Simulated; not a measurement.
# From PBE to G0W0: Bi2S3 (Bismuthinite)

How far does one-shot GW move the PBE gap of Bi2S3 (Bismuthinite)?

Method: PBE, then G0W0 on it, plane waves, PAW.

**The experiments to reproduce.**

- Gap 1.3 eV: band gap, approximate experimental value from earlier reports; bulk crystal (pristine material, literature) (quoted in “Thermoelectric Performance of n-Type Magnetic Element Doped Bi2S3”, 2022, pmc:9096796).

## Step 1: Starting point

Symmetry: Pnma, No. 62, orthorhombic system. The conventional cell has a = 11.316 Å, b = 3.971 Å, c = 11.178 Å, α = 90.00°, β = 90.00°, γ = 90.00°. Nearest to Bi lie 6 S at 2.67 to 3.06 Å. Nearest to Bi lie 7 S at 2.59 to 3.32 Å. Nearest to S lie 3 Bi at 2.68 to 2.74 Å. Nearest to S lie 5 Bi at 2.59 to 3.06 Å. S has 5 Bi at 2.67 to 3.32 Å nearest. Farther neighbours and most contacts between anions are not listed.

The cell and positions come from the Crystallography Open Database and are kept as given unless a step says otherwise. Spin-orbit coupling is left out unless a step names it. The default PAW set here is soft_2. Its files were made with PBE.

## Step 2: The PBE band structure

Levels along a band path and on the mesh show where this functional puts the band edges.

This step: DFT, PBE, plane waves, PAW.

input.yaml

```yaml
crystal:
  lattice:
    - [11.316, 0.0, 0.0]
    - [0.0, 3.9709, 0.0]
    - [0.0, 0.0, 11.178]
  atoms:
    - { symbol: Bi, position: [0.48339, 0.25, 0.32581] }
    - { symbol: Bi, position: [0.01661, 0.75, 0.82581] }
    - { symbol: Bi, position: [0.98339, 0.25, 0.17419] }
    - { symbol: Bi, position: [0.51661, 0.75, 0.67419] }
    - { symbol: Bi, position: [0.34069, 0.75, 0.03429] }
    - { symbol: Bi, position: [0.15931, 0.25, 0.53429] }
    - { symbol: Bi, position: [0.84069, 0.75, 0.46571] }
    - { symbol: Bi, position: [0.65931, 0.25, 0.96571] }
    - { symbol: S, position: [0.2854, 0.25, 0.1941] }
    - { symbol: S, position: [0.2146, 0.75, 0.6941] }
    - { symbol: S, position: [0.7854, 0.25, 0.3059] }
    - { symbol: S, position: [0.7146, 0.75, 0.8059] }
    - { symbol: S, position: [0.55, 0.75, 0.1284] }
    - { symbol: S, position: [0.95, 0.25, 0.6284] }
    - { symbol: S, position: [0.05, 0.75, 0.3716] }
    - { symbol: S, position: [0.45, 0.25, 0.8716] }
    - { symbol: S, position: [0.3756, 0.75, 0.4423] }
    - { symbol: S, position: [0.1244, 0.25, 0.9423] }
    - { symbol: S, position: [0.8756, 0.75, 0.0577] }
    - { symbol: S, position: [0.6244, 0.25, 0.5577] }
kpoints:
  mp_grid: { grid: [2, 6, 2] }
  band_path:
    path:
      - [[0.0, 0.0, 0.0], [0.5, 0.0, 0.0], [0.5, 0.5, 0.0], [0.0, 0.5, 0.0], [0.0, 0.0, 0.0], [0.0, 0.0, 0.5], [0.5, 0.0, 0.5], [0.5, 0.5, 0.5], [0.0, 0.5, 0.5], [0.0, 0.0, 0.5]]
      - [[0.5, 0.0, 0.0], [0.5, 0.0, 0.5]]
      - [[0.0, 0.5, 0.0], [0.0, 0.5, 0.5]]
      - [[0.5, 0.5, 0.0], [0.5, 0.5, 0.5]]
    npoints: 10
hamiltonian:
  xc: pbe
scf:
  occupations: { method: fermi_dirac, width: 0.02 }
  n_extra_bands: 10
output:
  eigenvalues: true
```

Run with:

```
$ dft run input.yaml --threads 16 --pin off --max-ram 82944MiB --backend cuda --events-out ev --progress --plain --runs-dir out --devices 1 --max-vram 78GiB
```

Numbers of over 12 decimals in the logs are rounded to 6 here.

What it wrote:

```text
scf.n_extra_bands = 10 over 96 filled bands (N_el = 192.0): the run solves 106 bands
GPUs: using 1 of 1 available (devices: 1).
Engine: dft, aarch64-unknown-linux-gnu
Pseudopotentials: kind: paw
Pseudopotential: Bi, paw, valence charge 15, recommended cutoff 420 eV (normal), Bi.paw
Pseudopotential: S, paw, valence charge 6, recommended cutoff 420 eV (normal), S.paw
Functional definition: PBE
  parameter kappa = 0.804
  parameter beta = 0.066725
  exchange = pbe_x(kappa = kappa, mu = beta*pi^2/3)
  correlation = pbe_c(beta = beta)
device memory: the entry about to start is reckoned to put 20.6 GiB on a device that reports 124.6 GiB free (of which the cap on the GPU budget leaves the run 78.0 GiB)
GPU FFT provider: cuFFT
GPU libraries: cuBLAS 13.8.1, cuFFT 12.4.0, cuSOLVER 12.3.2
GPU matrix products: emulated (plane waves: as basis.precision tells), large ones in fixed point in workspaces of 1.00 GiB
Crystal: 20 atoms, lattice volume = 502.280 Å³
Basis set: ecut = 420 eV, 9841 PW (Γ)
Bands: 106, of which v1, the nominal top of the filled ones, is band 96 counted from 1 (95 counted from 0)
Symmetry: 8 space group operations
Space group: Pnma (ITA 62), of the structure as read, at distance tolerance 7.9e-5 Å
k-points: 16 of 24
Non-local potential: Bi, projectors of the file, l = 0: 2, l = 1: 2, l = 2: 2, l = 3: 2
Non-local potential: S, projectors of the file, l = 0: 2, l = 1: 2, l = 2: 2
PAW form: soft (Blöchl's): semilocal exchange-correlation on the pseudo side does not see the compensation charge
PAW one-centre angular grid: Bi, 590 points (default); XC on 64 Gauss nodes
PAW one-centre angular grid: S, 110 points (default); XC on 64 Gauss nodes
Initial density: superposition of atomic densities (neutral atoms: chi_scale 0, normalization atom), corrected by the library's trained network
Initial wavefunctions: pseudopotential atomic-orbital guess
GPU buffer pool allocated for 162000 grid points (all kernels)
GPU transforms: local potential and band sums: pruned to the plane-wave sphere, on 75×27×75
Functional: x = pbe(κ = 0.804, μ = 0.219515), c = pbe(β = 0.066725)
SCF iter   1: F=—  HF=-110004.161864 eV  |F-HF|=—  |Δ(HF+E_count)|=         —  Δρ=1.25e-3  dr2=7.53e-3  ethr=1.77e-3  ⟨swp⟩=6.3  Hψ=6936  notcnv=0
preconditioner: auto → Resta (q_TF=auto, 2.324 Å⁻¹)  ε∞=3.3  [insulator: Δε(μ)=1.458 eV  Ē_g=15.112 eV  σ=0.020 eV  W_gap=1.00  n_scr=114 (ndim 8)  ℏωp=23.0 eV  f_vac=0.012  D(μ)=0.00/eV (n_scr^D=0)  ε∞_Penn≈3.3]
SCF iter   2: F=—  HF=-110004.158999 eV  |F-HF|=—  |Δ(HF+E_count)|=   2.87e-3  Δρ=6.73e-4  dr2=1.29e-3  ethr=3.92e-6  ⟨swp⟩=2.1  Hψ=3676  notcnv=0  defer=58
SCF iter   3: F=—  HF=-110004.160280 eV  |F-HF|=—  |Δ(HF+E_count)|=   1.28e-3  Δρ=3.38e-4  dr2=3.39e-4  ethr=6.74e-7  ⟨swp⟩=3.0  Hψ=3309  notcnv=0  defer=58
SCF iter   4: F=—  HF=-110004.161041 eV  |F-HF|=—  |Δ(HF+E_count)|=   7.61e-4  Δρ=6.47e-5  dr2=2.33e-5  ethr=1.77e-7  ⟨swp⟩=2.0  Hψ=2528  notcnv=0  defer=58
SCF iter   5: F=—  HF=-110004.161193 eV  |F-HF|=—  |Δ(HF+E_count)|=   1.52e-4  Δρ=2.30e-5  dr2=6.37e-6  ethr=1.21e-8  ⟨swp⟩=2.0  Hψ=3168  notcnv=0  defer=58
SCF iter   6: F=—  HF=-110004.161198 eV  |F-HF|=—  |Δ(HF+E_count)|=   4.40e-6  Δρ=8.43e-6  dr2=7.29e-7  ethr=3.32e-9  ⟨swp⟩=2.0  Hψ=2371  notcnv=0  defer=58
SCF iter   7: F=—  HF=-110004.161198 eV  |F-HF|=—  |Δ(HF+E_count)|=   6.97e-7  Δρ=4.47e-6  dr2=1.83e-7  ethr=3.80e-10  ⟨swp⟩=2.0  Hψ=2461  notcnv=0  defer=58
SCF iter   8: F=-110004.161198 eV  HF=-110004.161198 eV  |F-HF|=2.18e-10  |Δ(HF+E_count)|=   5.26e-8  Δρ=1.55e-6  dr2=8.32e-9  ethr=5.21e-11  ⟨swp⟩=7.7  Hψ=5581  notcnv=0
SCF 1 converged in 8 iterations: F = -110004.161198 eV  dr2 = 8.32e-9
  greatest PAW one-centre occupation: 0.990 electrons in one spin orbital (limit 2), on the Bi atom at site 7 (counted from 0), in its partial waves of l = 2
device memory: the entry about to start is reckoned to put 49.8 GiB on a device that reports 124.5 GiB free (of which the cap on the GPU budget leaves the run 78.0 GiB)
NSCF: frozen V_eff on 124 k-points, pencils in batches of 32, up to order 468
SCF converged after 8 iterations
Free energy (F): -110004.161198 eV
Harris-Foulkes:  -110004.161198 eV  (|F-HF|=2.18e-10)
Internal energy: -110004.161198 eV  (E = F + TS)
E sigma→0 (E₀):  -110004.161198 eV
Fermi energy:    8.435360 eV
--- Per-component energies (eV) ---
  E_band       = -908.151889
  E_kinetic    = 3687.520673
  E_local      = -14350.140122  (includes V_loc(G=0)·N_el)
  E_nonlocal   = 4843.698506
  E_hartree    = 4733.634365
  E_xc         = -2380.664319
  E_vxc        = -2207.944452  (∫ρ·V_xc dr)
  E_paw        = -92507.064245  (= ΣΔE_a)
  E_vpaw       = -2348.557988  (= ΣTr[D̂ρ^β])
  E_aug_tail   = -0.003407  (compensation charges beyond the density's cutoff)
  E_ewald      = -14031.142649
  E_smearing   = -0.000000  (= −TS)
  E_closure    = -0.000000  (closes the sum)
  Σ components = -110004.161198   (vs F -110004.161198, Δ=0.00e0)
--- Band table (eV; the first three rows and the last of 16) ---
  k-point 0: bands = [... 92 lower, 7.5087, 7.5101, 7.5436, 7.5978, 9.1562, 9.4777, 9.6257, 9.9018, ... 6 higher]
  k-point 1: bands = [... 92 lower, 7.3944, 7.3944, 7.6192, 7.6192, 9.3049, 9.3049, 10.0877, 10.0877, ... 6 higher]
  k-point 2: bands = [... 92 lower, 7.3284, 7.3748, 7.5183, 7.5352, 9.4710, 9.4890, 10.1052, 10.3222, ... 6 higher]
  k-point 15: bands = [... 92 lower, 7.0872, 7.0872, 7.0872, 7.0872, 9.9615, 9.9615, 9.9615, 9.9615, ... 6 higher]
```

Elapsed: 3.3 s, on 1 × NVIDIA GB200 (shared by 2 runs) with 16 threads of Arm Neoverse V2, shared host; peak memory 1.3 GiB; 12 s of CPU time.

The column dr2 measures how far the density is from self-consistency, as an energy; F and HF (Harris–Foulkes) agree once it is small.

Numbers from this step:

```yaml
filled_bands: 96
gap: 1.420 eV
valence_top_at: k = (0.350, 0.000, 0.000)
conduction_bottom_at: k = (0.000, 0.000, 0.150)
least_direct_gap: 1.454 eV
```

Over mesh and path the gap is 1.420 eV, from k = (0.350, 0.000, 0.000) to k = (0.000, 0.000, 0.150). The least direct gap found is 1.454 eV, at k = (0.000, 0.000, 0.200). On the 2×6×2 mesh alone the same run gives 1.456 eV, so that mesh misses an edge of PBE: 1.456 − 1.420 = +0.036 eV.

Electronic bands along the path, in eV, zero at the top of the highest nominally filled band:

| point | band 93 | band 94 | band 95 | band 96 | band 97 | band 98 | band 99 | band 100 |
| --- | --- | --- | --- | --- | --- | --- | --- | --- |
| Γ | -0.21 | -0.21 | -0.18 | -0.12 | 1.43 | 1.75 | 1.90 | 2.18 |
| halfway | -0.30 | -0.27 | -0.12 | -0.01 | 1.66 | 1.68 | 1.94 | 2.04 |
| X | -0.31 | -0.31 | -0.02 | -0.02 | 1.78 | 1.78 | 1.96 | 1.96 |
| halfway | -0.43 | -0.43 | -0.37 | -0.37 | 1.69 | 1.69 | 2.76 | 2.76 |
| S | -0.37 | -0.37 | -0.37 | -0.37 | 2.44 | 2.44 | 2.44 | 2.44 |
| halfway | -0.48 | -0.48 | -0.31 | -0.31 | 2.33 | 2.33 | 2.44 | 2.44 |
| Y | -0.53 | -0.53 | -0.26 | -0.26 | 2.29 | 2.29 | 2.42 | 2.42 |
| halfway | -0.48 | -0.40 | -0.31 | -0.23 | 1.59 | 2.18 | 2.50 | 2.72 |
| Γ | -0.21 | -0.21 | -0.18 | -0.12 | 1.43 | 1.75 | 1.90 | 2.18 |
| halfway | -0.36 | -0.35 | -0.15 | -0.02 | 1.44 | 1.74 | 2.05 | 2.33 |
| Z | -0.33 | -0.33 | -0.10 | -0.10 | 1.58 | 1.58 | 2.36 | 2.36 |
| halfway | -0.33 | -0.33 | -0.12 | -0.12 | 1.62 | 1.62 | 2.34 | 2.34 |
| U | -0.27 | -0.27 | -0.17 | -0.17 | 1.66 | 1.66 | 2.31 | 2.31 |
| halfway | -0.32 | -0.32 | -0.23 | -0.23 | 2.30 | 2.30 | 2.37 | 2.37 |
| R | -0.64 | -0.64 | -0.64 | -0.64 | 2.24 | 2.24 | 2.24 | 2.24 |
| halfway | -0.66 | -0.66 | -0.49 | -0.49 | 2.08 | 2.08 | 2.30 | 2.30 |
| T | -0.57 | -0.57 | -0.38 | -0.38 | 1.98 | 1.98 | 2.29 | 2.29 |
| halfway | -0.41 | -0.41 | -0.21 | -0.21 | 2.10 | 2.10 | 2.20 | 2.20 |
| Z | -0.33 | -0.33 | -0.10 | -0.10 | 1.58 | 1.58 | 2.36 | 2.36 |
| jump to X | -0.31 | -0.31 | -0.02 | -0.02 | 1.78 | 1.78 | 1.96 | 1.96 |
| halfway | -0.28 | -0.28 | -0.05 | -0.05 | 1.68 | 1.68 | 2.19 | 2.19 |
| U | -0.27 | -0.27 | -0.17 | -0.17 | 1.66 | 1.66 | 2.31 | 2.31 |
| jump to Y | -0.53 | -0.53 | -0.26 | -0.26 | 2.29 | 2.29 | 2.42 | 2.42 |
| halfway | -0.51 | -0.51 | -0.44 | -0.44 | 2.08 | 2.08 | 2.32 | 2.32 |
| T | -0.57 | -0.57 | -0.38 | -0.38 | 1.98 | 1.98 | 2.29 | 2.29 |
| jump to S | -0.37 | -0.37 | -0.37 | -0.37 | 2.44 | 2.44 | 2.44 | 2.44 |

## Step 3: One-shot GW

G0W0 replaces the xc potential by a self-energy built once from the orbitals of the start. Levels are corrected in the window of bands that the input names, at points of the mesh.

This step: G0W0 on PBE, plane waves, PAW.

Changes to input.yaml since step 2:

```diff
@@ -27,16 +27,13 @@
 kpoints:
-  mp_grid: { grid: [2, 6, 2] }
-  band_path:
-    path:
-      - [[0.0, 0.0, 0.0], [0.5, 0.0, 0.0], [0.5, 0.5, 0.0], [0.0, 0.5, 0.0], [0.0, 0.0, 0.0], [0.0, 0.0, 0.5], [0.5, 0.0, 0.5], [0.5, 0.5, 0.5], [0.0, 0.5, 0.5], [0.0, 0.0, 0.5]]
-      - [[0.5, 0.0, 0.0], [0.5, 0.0, 0.5]]
-      - [[0.0, 0.5, 0.0], [0.0, 0.5, 0.5]]
-      - [[0.5, 0.5, 0.0], [0.5, 0.5, 0.5]]
-    npoints: 10
+  mp_grid: { grid: [2, 4, 2] }
 hamiltonian:
   xc: pbe
+  pseudopotentials: { kind: paw, source: dft }
 scf:
-  occupations: { method: fermi_dirac, width: 0.02 }
-  n_extra_bands: 10
-output:
-  eigenvalues: true
+  occupations: { method: fixed }
+gw:
+  n_empty_bands: 2987
+  ecut_chi: 190.0
+  qp_bands: [v4, c4]
+  qp_kpoints: band_edges
+  screening: { model: contour_deformation }
```

What it wrote:

```text
GPUs: using 1 of 1 available (devices: 1).
[...]
Crystal: 20 atoms, lattice volume = 502.280 Å³
Basis set: ecut = 510 eV, 13143 PW (Γ)
Bands: 154, of which v1, the nominal top of the filled ones, is band 128 counted from 1 (127 counted from 0)
Symmetry: 8 space group operations
[...]
k-points: 12 of 16
[...]
SCF iter   1: F=—  HF=-139420.289250 eV  |F-HF|=—  |Δ(HF+E_count)|=         —  Δρ=3.10e-2  dr2=5.75e0  ethr=3.10e-3  ⟨swp⟩=5.0  Hψ=5712  notcnv=0  defer=271
[...]
SCF iter   6: F=—  HF=-139419.005454 eV  |F-HF|=—  |Δ(HF+E_count)|=   4.60e-4  Δρ=1.99e-4  dr2=3.65e-4  ethr=7.19e-7  ⟨swp⟩=2.0  Hψ=2173  notcnv=0  defer=284
[...]
SCF iter   8: F=—  HF=-139419.005835 eV  |F-HF|=—  |Δ(HF+E_count)|=   4.49e-5  Δρ=2.27e-5  dr2=4.78e-6  ethr=2.20e-8  ⟨swp⟩=2.0  Hψ=2484  notcnv=0  defer=233
[...]
SCF iter  10: F=-139419.005842 eV  HF=-139419.005842 eV  |F-HF|=6.14e-8  |Δ(HF+E_count)|=   6.28e-7  Δρ=2.84e-6  dr2=5.32e-8  ethr=3.91e-11  ⟨swp⟩=11.8  Hψ=9088  notcnv=0
SCF 1 converged in 10 iterations: F = -139419.005842 eV  dr2 = 5.32e-8
[...]
NSCF: frozen V_eff on 12 k-points
the band table was solved once the SCF had ended and its energy, with any forces and stress, was formed, with the checks that follow a solve (6655 applications of the Hamiltonian). They found nothing against the state; the energy, forces and stress were not computed again (output.eigenvalues in the input reference)
[...]
G₀W₀ screening: q 1/12
[... further progress lines ...]
SCF converged after 10 iterations
Free energy (F): -139419.005842 eV
[...]
Internal energy: -139419.005842 eV  (E = F + TS)
E sigma→0 (E₀):  -139419.005842 eV
Fermi energy:    8.495954 eV
[...]
4   132     10.9401    -9.8112    -3.6482   -13.4076  0.7683    10.8883    10.8883  root
     5   125      7.9498   -17.6235     1.8742   -15.2004  0.7266     7.3943     7.4008  root
     5   126      7.9498   -17.6235     1.8742   -15.2004  0.7266     7.3943     7.4008  root
     5   127      8.1357   -17.5827     1.7113   -15.3390  0.7302     7.5975     7.6032  root
     5   128      8.1357   -17.5827     1.7113   -15.3390  0.7302     7.5975     7.6032  root
     5   129     10.5035    -9.9066    -3.5143   -13.3607  0.7714    10.4435    10.4434  root
     5   130     10.5035    -9.9066    -3.5143   -13.3607  0.7714    10.4435    10.4434  root
     5   131     10.8156    -9.7014    -3.5745   -13.2273  0.7691    10.7670    10.7670  root
     5   132     10.8156    -9.7014    -3.5745   -13.2273  0.7691    10.7670    10.7670  root
     6   125      8.2101   -17.3670     1.4476   -15.4192  0.7340     7.7051     7.7099  root
     6   126      8.2101   -17.3670     1.4476   -15.4192  0.7340     7.7051     7.7099  root
     6   127      8.4960   -17.4662     1.5692   -15.3763  0.7319     7.9701     7.9752  root
     6   128      8.4960   -17.4662     1.5692   -15.3763  0.7319     7.9701     7.9752  root
     6   129     10.3026   -10.2429    -3.5709   -13.7624  0.7759    10.2512    10.2511  root
     6   130     10.3026   -10.2429    -3.5709   -13.7624  0.7759    10.2512    10.2511  root
     6   131     10.4795    -9.5238    -3.5588   -13.0164  0.7751    10.4133    10.4132  root
     6   132     10.4795    -9.5238    -3.5588   -13.0164  0.7751    10.4133    10.4132  root
     7   125      8.2497   -17.4087     1.4876   -15.4051  0.7347     7.7287     7.7337  root
     7   126      8.2497   -17.4087     1.4876   -15.4051  0.7347     7.7287     7.7337  root
     7   127      8.3495   -17.6019     1.8365   -15.2262  0.7269     7.8042     7.8103  root
     7   128      8.3495   -17.6019     1.8365   -15.2262  0.7269     7.8042     7.8103  root
     7   129     10.1838    -9.8686    -3.4796   -13.2704  0.7762    10.1061    10.1060  root
     7   130     10.1838    -9.8686    -3.4796   -13.2704  0.7762    10.1061    10.1060  root
     7   131     10.8356    -9.7482    -3.7488   -13.4578  0.7702    10.7964    10.7964  root
     7   132     10.8356    -9.7482    -3.7488   -13.4578  0.7702    10.7964    10.7964  root
     8   125      8.0849   -17.5402     1.9204   -15.0641  0.7250     7.5221     7.5292  root
     8   126      8.0849   -17.5402     1.9204   -15.0641  0.7250     7.5221     7.5292  root
     8   127      8.1448   -17.5287     1.5193   -15.4856  0.7360     7.6159     7.6210  root
     8   128      8.1448   -17.5287     1.5193   -15.4856  0.7360     7.6159     7.6210  root
     8   129     10.2083    -9.4911    -3.4854   -12.9032  0.7774    10.1352    10.1351  root
     8   130     10.2083    -9.4911    -3.4854   -12.9032  0.7774    10.1352    10.1351  root
     8   131     11.2855   -10.3432    -3.7615   -14.0916  0.7627    11.2724    11.2723  root
     8   132     11.2855   -10.3432    -3.7615   -14.0916  0.7627    11.2724    11.2723  root
     9   125      8.2007   -17.5998     1.7288   -15.3374  0.7296     7.6612     7.6671  root
     9   126      8.2007   -17.5998     1.7288   -15.3374  0.7296     7.6612     7.6671  root
     9   127      8.2942   -17.7194     1.5534   -15.6471  0.7334     7.7702     7.7753  root
     9   128      8.2942   -17.7194     1.5534   -15.6471  0.7334     7.7702     7.7753  root
     9   129     10.8266    -9.8569    -3.6065   -13.4075  0.7682    10.7708    10.7707  root
     9   130     10.8266    -9.8569    -3.6065   -13.4075  0.7682    10.7708    10.7707  root
     9   131     10.8918    -9.8988    -3.6852   -13.5544  0.7710    10.8622    10.8622  root
[...]
10   129     10.9664    -9.8528    -3.6779   -13.4790  0.7673    10.9147    10.9147  root
    10   130     10.9664    -9.8528    -3.6779   -13.4790  0.7673    10.9147    10.9147  root
    10   131     10.9664    -9.8528    -3.6779   -13.4790  0.7673    10.9147    10.9147  root
    10   132     10.9664    -9.8528    -3.6779   -13.4790  0.7673    10.9147    10.9147  root
    11   125      7.8841   -17.4433     1.7982   -15.1037  0.7282     7.3364     7.3429  root
    11   126      7.8841   -17.4433     1.7982   -15.1037  0.7282     7.3364     7.3429  root
    11   127      7.8841   -17.4433     1.7982   -15.1037  0.7282     7.3364     7.3429  root
    11   128      7.8841   -17.4433     1.7982   -15.1037  0.7282     7.3364     7.3429  root
    11   129     10.7615    -9.6686    -3.5966   -13.2023  0.7705    10.6986    10.6986  root
    11   130     10.7615    -9.6686    -3.5966   -13.2023  0.7705    10.6986    10.6986  root
    11   131     10.7615    -9.6686    -3.5966   -13.2023  0.7705    10.6986    10.6986  root
    11   132     10.7615    -9.6686    -3.5966   -13.2023  0.7705    10.6986    10.6986  root
```

Run time: 6.6 min. Hardware: 1 × NVIDIA GB200 (shared by 2 runs) with 16 threads; peak memory 25 GiB.

This step gave:

* bands summed: 3115
* RPA ε∞ on this mesh (eigenvalues): 10.01, 13.27, 13.44
* plane waves in the screening matrix: 3021
* q-points in the mesh: 16
* G0W0 gap over the corrected points: 1.838 eV
* k of the valence top: -0.5, 0, 0
* k of the conduction bottom: 0, 0, 0
* starting gap on the mesh: 1.460 eV
* Z at the valence top: 0.7319
* Z at the conduction bottom: 0.7787
* least direct G0W0 gap over the corrected points: 1.925 eV

Over all 12 irreducible mesh points the G0W0 gap is 1.838 eV, from k = (-0.500, 0.000, 0.000) to k = Γ. The PBE gap of this run on the mesh is 1.460 eV. The two states that bound the G0W0 gap lie that far apart at the start, so the correction of the gap is 1.838 − 1.460 = +0.378 eV. The start of this run differs from the step before in mesh (2×6×2 and 2×4×2), files (soft_2 PAW and hard PAW) and plane-wave cutoff (420 eV and 510 eV).

Labels follow the order of the start: v1 is the top filled band, c1 the lowest empty one; levels that stay degenerate share a row, the window can cut a multiplet, doubted levels are not marked in this list, bands outside the window were not corrected, and the list may be a part of the corrected levels. Levels before and after the correction, in eV, zero at the valence-band top of each column:

|  | conduction bottom | valence top |
| --- | --- | --- |
| Kohn-Sham | 1.46 | 0.00 |
| G0W0 | 1.84 | 0.00 |

|  | level | occupation | energy (eV) |
| --- | --- | --- | --- |
| Kohn-Sham | Γ v3 | 2 | -0.191 |
| Kohn-Sham | Γ v2 | 2 | -0.156 |
| Kohn-Sham | Γ v1 | 2 | -0.103 |
| Kohn-Sham | Γ c1 | 0 | 1.460 |
| Kohn-Sham | Γ c2 | 0 | 1.783 |
| Kohn-Sham | Γ c3 | 0 | 1.931 |
| Kohn-Sham | (-0.5 0 0) v3 | 2 | -0.286 |
| Kohn-Sham | (-0.5 0 0) v2-v1 | 2 | 0.000 |
| Kohn-Sham | (-0.5 0 0) c1-c2 | 0 | 1.807 |
| Kohn-Sham | (-0.5 0 0) c3 | 0 | 1.984 |
| G0W0 | Γ v3 | 2 | -0.178 |
| G0W0 | Γ v2 | 2 | -0.179 |
| G0W0 | Γ v1 | 2 | -0.087 |
| G0W0 | Γ c1 | 0 | 1.838 |
| G0W0 | Γ c2 | 0 | 2.258 |
| G0W0 | Γ c3 | 0 | 2.384 |
| G0W0 | (-0.5 0 0) v3 | 2 | -0.265 |
| G0W0 | (-0.5 0 0) v2-v1 | 2 | 0.000 |
| G0W0 | (-0.5 0 0) c1-c2 | 0 | 2.276 |
| G0W0 | (-0.5 0 0) c3 | 0 | 2.438 |

The parts of the quasiparticle energy for the two states that bound the G0W0 gap, in eV on the run's own scale (QP = start + Σx + Σc − Vxc, with Σc at the quasiparticle energy):

| edge | k | band | start | Σx | Σc | Vxc | Z | QP |
| --- | --- | --- | --- | --- | --- | --- | --- | --- |
| valence top | (-0.500, 0.000, 0.000) | 127 | 8.496 | −17.466 | 1.569 | −15.376 | 0.732 | 7.975 |
| conduction bottom | Γ | 129 | 9.956 | −9.662 | −3.277 | −12.797 | 0.779 | 9.813 |

(Part 1 of 2 ends here.)

[Paths, hosts, dates, memory and timing lines, banners, echoed tables and standing remarks are left out of the program output.]

[Logs are printed without paths, hosts, clocks, repeated set-up lines and the standing remarks that a program may print on its own settings, such as how far it seeks lower states.]

[Runs of the session that timed out or met a known fault of the program may be left out.]

[Cells called generated may have been cut or substituted from an entry of the Crystallography Open Database or the Materials Project.]

[Hosts, paths, dates, database ids (printed as entryN), source tags and the programs' standing remarks are cut or masked in the printed files.]

[Where an RPA ε∞ is given, it is that of the G0W0 mesh and is not shown converged in it. Names of k-points follow the symmetry that the program found, which can be lower than the space group named. Band edges on a path are those of the sampled points; other points can move an edge, and change direct to indirect where valleys lie close.]

[Hybrid gaps are those of their k-mesh and are not shown converged in it.]
